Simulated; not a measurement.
## TiSe2 (P-3m1): coupling and resistivity by level of theory

Wanted: the spread of λ and resistivity of TiSe2 (P-3m1) over levels of theory. The first relaxation steps of the session are not shown, so no cell shown is the starting entry, unless a step says so.

Calculated with an electronic-structure code; DFT PBE, scalar-relativistic, plane waves, PAW; PAW set soft_1, in the first sound run; inputs show where later runs differ.

### Step 1. The cell after earlier relaxation steps

Symmetry: P-3m1, No. 164, trigonal system. The conventional cell has a = 3.542 Å, b = 3.542 Å, c = 6.719 Å, α = 90.00°, β = 90.00°, γ = 120.00°. Ti has 6 Se at 2.56 Å nearest. Se has 3 Ti at 2.56 Å nearest. Farther neighbours and most contacts between anions are not listed.

### Step 2. Tight relaxation

Residual forces and stress shift phonon frequencies, so the cell is relaxed again, with tight thresholds and the mesh and smearing of this input. Earlier relaxation steps are not shown.

Contents of input.yaml:

```yaml
crystal:
  lattice:
    - [3.5423144203, 0.0, 0.0]
    - [-1.7711572101, 3.0677342762, 0.0]
    - [0.0, 0.0, 6.7190592366]
  atoms:
    - { symbol: Ti, position: [0.0, 0.0, 0.0] }
    - { symbol: Se, position: [0.3333333333, 0.6666666667, 0.2301462317] }
    - { symbol: Se, position: [0.6666666667, 0.3333333333, 0.7698537683] }
kpoints:
  mp_grid: { grid: [9, 9, 4] }
hamiltonian:
  xc: pbe
  pseudopotentials: { kind: paw, paw: { folder: soft_1 } }
scf:
  occupations: { method: methfessel_paxton, width: 0.2 }
output:
  forces: true
  stress: true
  eigenvalues: true
relax:
  adjacent_minimum: "off"
  f_tol: 0.001
  max_steps: 60
  cell: { stress_tol: 0.01 }
```

Started as:

```bash
$ dft run input.yaml --threads 16 --pin off --max-ram 92160MiB --backend cuda --events-out ev --progress --plain --runs-dir out --max-vram 78GiB
```

Numbers of over 12 decimals in the logs are rounded to 6 here.

Log:

```text
[the first part of the log is left out]
  E_vxc        = -326.623347  (∫ρ·V_xc dr)
  E_paw        = -5301.021288  (= ΣΔE_a)
  E_vpaw       = -547.883106  (= ΣTr[D̂ρ^β])
  E_aug_tail   = -0.000813  (compensation charges beyond the density's cutoff)
  E_ewald      = -4123.086474
  E_smearing   = 0.000455  (= −TS)
  E_closure    = -0.000000  (closes the sum)
  Σ components = -13441.224351   (vs F -13441.224351, Δ=0.00e0)
--- Forces (eV/Å), atoms counted from 1 ---
  atom   1  Ti     0.00000000     0.00000000     0.00000000
  atom   2  Se     0.00000000    -0.00000000    -0.00008405
  atom   3  Se    -0.00000000     0.00000000     0.00008405
  max |Σ_I F_I| component: 4.21e-29 eV/Å
--- Stress (GPa, compression-positive) ---
       -0.000349      -0.000000      -0.000000
        0.000000      -0.000349       0.000000
       -0.000000       0.000000       0.000883
  P = ⅓ Tr σ = 0.0001 GPa (0.001 kbar)
--- Band table (eV; the first three rows and the last of 43) ---
  k-point 0: bands = ["-50.0188", "-39.5906", "-39.5906", "-39.5903", "-39.5903", "-39.5715", "-39.5715", "-39.5712", "-39.5712", "-39.5617", "-39.5614", "-26.2487", "-26.2310", "-26.2310", "-6.0459", "-5.0044", "2.8078", "5.4224", "5.4224", "7.0178", "8.0726", "8.0726", "8.0984", "8.0984", "8.2700", "11.0446", "11.0446"]
  k-point 1: bands = ["-50.0188", "-39.5906", "-39.5906", "-39.5903", "-39.5903", "-39.5715", "-39.5715", "-39.5712", "-39.5712", "-39.5617", "-39.5614", "-26.2487", "-26.2310", "-26.2310", "-5.9999", "-5.0757", "3.0939", "5.4279", "5.4279", "6.2693", "8.0689", "8.0689", "8.0757", "8.0757", "8.5336", "11.0858", "11.0858"]
  k-point 2: bands = ["-50.0188", "-39.5906", "-39.5906", "-39.5903", "-39.5903", "-39.5715", "-39.5715", "-39.5712", "-39.5712", "-39.5616", "-39.5614", "-26.2487", "-26.2310", "-26.2310", "-5.9464", "-5.1541", "3.4866", "5.4334", "5.4334", "5.5708", "8.0487", "8.0487", "8.0698", "8.0698", "8.6618", "11.1269", "11.1269"]
  k-point 42: bands = ["-50.0113", "-39.5897", "-39.5894", "-39.5894", "-39.5890", "-39.5719", "-39.5719", "-39.5715", "-39.5714", "-39.5606", "-39.5606", "-26.2897", "-26.2897", "-26.2272", "-4.4635", "-4.4635", "3.6482", "3.6482", "3.7585", "4.8537", "5.4436", "5.4436", "8.7292", "8.9590", "8.9590", "10.7129", "10.7129"]
--- Relaxed structure (5 steps of the walk, 5 accepted, 1 SCFs on fresh bases) ---
  F+E_penalty+E_count = -13441.22435054 eV   max|allowed force component| = 8.405e-5 eV/Å   (the final SCF, on the basis selected at the relaxed cell)
  cell:  # Å, volume = 73.3264 Å³
    - [3.542846, -2.8871764015373966e-11, 5.387937582492551e-19]
    - [-1.771423, 3.068195, -2.6939687912462417e-19]
    - [1.021983581475473e-18, 0, 6.745666]
  atoms:
    - { symbol: Ti, position: [0, 0, 0] }
    - { symbol: Se, position: [0.333333, 0.666667, 0.229183] }
    - { symbol: Se, position: [0.666667, 0.333333, 0.770817] }
```

Wall time 3.8 s (1 × NVIDIA GB200 with 16 threads of Arm Neoverse V2, shared host); peak memory 1.1 GiB.

Step by step:

```csv
step,energy less that of the first step (eV),largest force component (eV/Å),pressure (GPa),volume (Å³)
1,0.0000,0.0026,0.01,73.02
2,0.0000,0.0047,0.01,73.11
3,0.0000,0.0008,0.00,73.10
4,0.0000,0.0001,0.00,73.22
5,0.0000,0.0001,0.00,73.33
6,0.0000,0.0001,0.00,73.33
```

The log counts 1 steps on a newly chosen plane-wave basis, not all of them marked here; energy and pressure can jump at such steps.

```csv
"conventional cell, symmetrised",before,after,change
a (Å),3.542,3.543,+0.0 %
b (Å),3.542,3.543,+0.0 %
c (Å),6.719,6.746,+0.4 %
volume (Å³/atom),24.34,24.44,+0.4 %
```

Final coordinates:

```
Ti Se
1.0
     3.54285    0.00000    0.00000
    -1.77142    3.06819    0.00000
     0.00000    0.00000    6.74567
Ti Se
1 2
Cartesian
  0.0000 0.0000 0.0000
  0.0000 2.0455 1.5460
  1.7714 1.0227 5.1997
```

Numbers from this step:

```yaml
pressure: 6.16e-5 GPa
volume_per_atom: 24.44 Å³/atom
metallic_on_mesh: yes
gap_on_the_k_mesh: 0 eV
```

The largest force is now 8.4e-5 eV/Å and the largest stress component 8.8e-4 GPa.

### Step 3. Relaxing tightly for phonons (LDA, PAW)

The cell is relaxed at this level, with tight thresholds.

This step: DFT LDA, scalar-relativistic, plane waves, PAW; PAW set soft_1.

input.yaml, as its differences from that of step 2:

```diff
@@ -12,4 +12,4 @@
 hamiltonian:
-  xc: pbe
-  pseudopotentials: { kind: paw, paw: { folder: soft_1 } }
+  xc: lda
+  pseudopotentials: { kind: paw, paw: { folder: soft_1 }, xc_functional: pbe }
 scf:
```

Log:

```text
[the first part of the log is left out]
  E_paw        = -5084.889076  (= ΣΔE_a)
  E_vpaw       = -562.410591  (= ΣTr[D̂ρ^β])
  E_aug_tail   = -0.000774  (compensation charges beyond the density's cutoff)
  E_ewald      = -4813.518105
  E_core_change = 4.760670  (= ΣΔE_core)
  E_smearing   = 0.000020  (= −TS)
  E_closure    = -0.000000  (closes the sum)
  Σ components = -13220.330202   (vs F -13220.330202, Δ=0.00e0)
[...]
--- Stress (GPa, compression-positive) ---
        0.000026      -0.000000       0.000000
       -0.000000       0.000026       0.000000
        0.000000       0.000000       0.001074
  P = ⅓ Tr σ = 0.0004 GPa (0.004 kbar)
--- Band table (eV; the first three rows and the last of 43) ---
[...]
--- Relaxed structure (11 steps of the walk, 9 accepted, 2 SCFs on fresh bases) ---
[...]
cell:  # Å, volume = 59.3051 Å³
    - [3.442220, -2.8051731810038668e-11, -2.203713162824838e-17]
    - [-1.721110, 2.981050, 1.1018565814124203e-17]
    - [-4.180001412797526e-17, 0, 5.779414]
  atoms:
    - { symbol: Ti, position: [0, 0, 0] }
    - { symbol: Se, position: [0.333333, 0.666667, 0.265381] }
    - { symbol: Se, position: [0.666667, 0.333333, 0.734619] }
```

The job ended after 6.5 s (1 × NVIDIA GB200 with 16 threads; peak memory 1.1 GiB).

The steps of the relaxation:

```csv
step,energy less that of the first step (eV),largest force component (eV/Å),pressure (GPa),volume (Å³)
1,0.0000,0.4571,-5.26,73.02
2,-0.1110,0.2535,1.72,63.24
3,-0.1582,0.0980,0.51,61.58
4,-0.1967,0.1073,0.43,59.66
5,-0.1908,0.0683,0.99,57.74
6,-0.1989,0.0238,-0.11,59.55
7,-0.1992,0.0101,-0.04,59.32
8,-0.1992,0.0004,0.00,59.31
9,-0.1973,0.0010,0.00,59.31
10,-0.1973,0.0015,-0.01,59.31
11,-0.1973,0.0002,0.00,59.31
12,-0.1973,0.0000,0.00,59.31
13,-0.1973,0.0000,0.00,59.31
```

The log counts 2 steps on a newly chosen plane-wave basis, not all of them marked here; energy and pressure can jump at such steps. Relaxation steps 5, 10 were tried and not accepted.

```csv
cell as run,before,after,change
a (Å),3.542,3.442,-2.8 %
b (Å),3.542,3.442,-2.8 %
c (Å),6.719,5.779,-14.0 %
volume (Å³/atom),24.34,19.77,-18.8 %
```

The atoms that moved most (Å, as changes of fractional coordinates times the final cell):

```csv
atom,dx,dy,dz,length
Se2,0.000,0.000,0.204,0.204
Se3,0.000,0.000,-0.204,0.204
```

The relaxed structure:

```cif
data_structure
_symmetry_space_group_name_H-M 'P 1'
_symmetry_Int_Tables_number 1
_cell_length_a 3.4422
_cell_length_b 3.4422
_cell_length_c 5.7794
_cell_angle_alpha 90.000
_cell_angle_beta 90.000
_cell_angle_gamma 120.000
_cell_volume 59.31
loop_
_atom_site_label
_atom_site_type_symbol
_atom_site_fract_x
_atom_site_fract_y
_atom_site_fract_z
_atom_site_occupancy
Ti1 Ti 0.00000 0.00000 0.00000 1
Se2 Se 0.33333 0.66667 0.26538 1
Se3 Se 0.66667 0.33333 0.73462 1
```

This step gave:

| Quantity | Value |
| --- | --- |
| pressure | 3.75e-4 GPa |
| volume per atom | 19.77 Å³/atom |

The largest force is now 3.0e-6 eV/Å and the largest stress component 0.0011 GPa, small enough for phonons.

[end of part 1 of 4]

[Logs are printed without paths, hosts, clocks, repeated set-up lines and the standing remarks that a program may print on its own settings, such as how far it seeks lower states.]

[Hosts, paths, dates, database ids (printed as entryN), source tags and the programs' standing remarks are cut or masked in the printed files.]
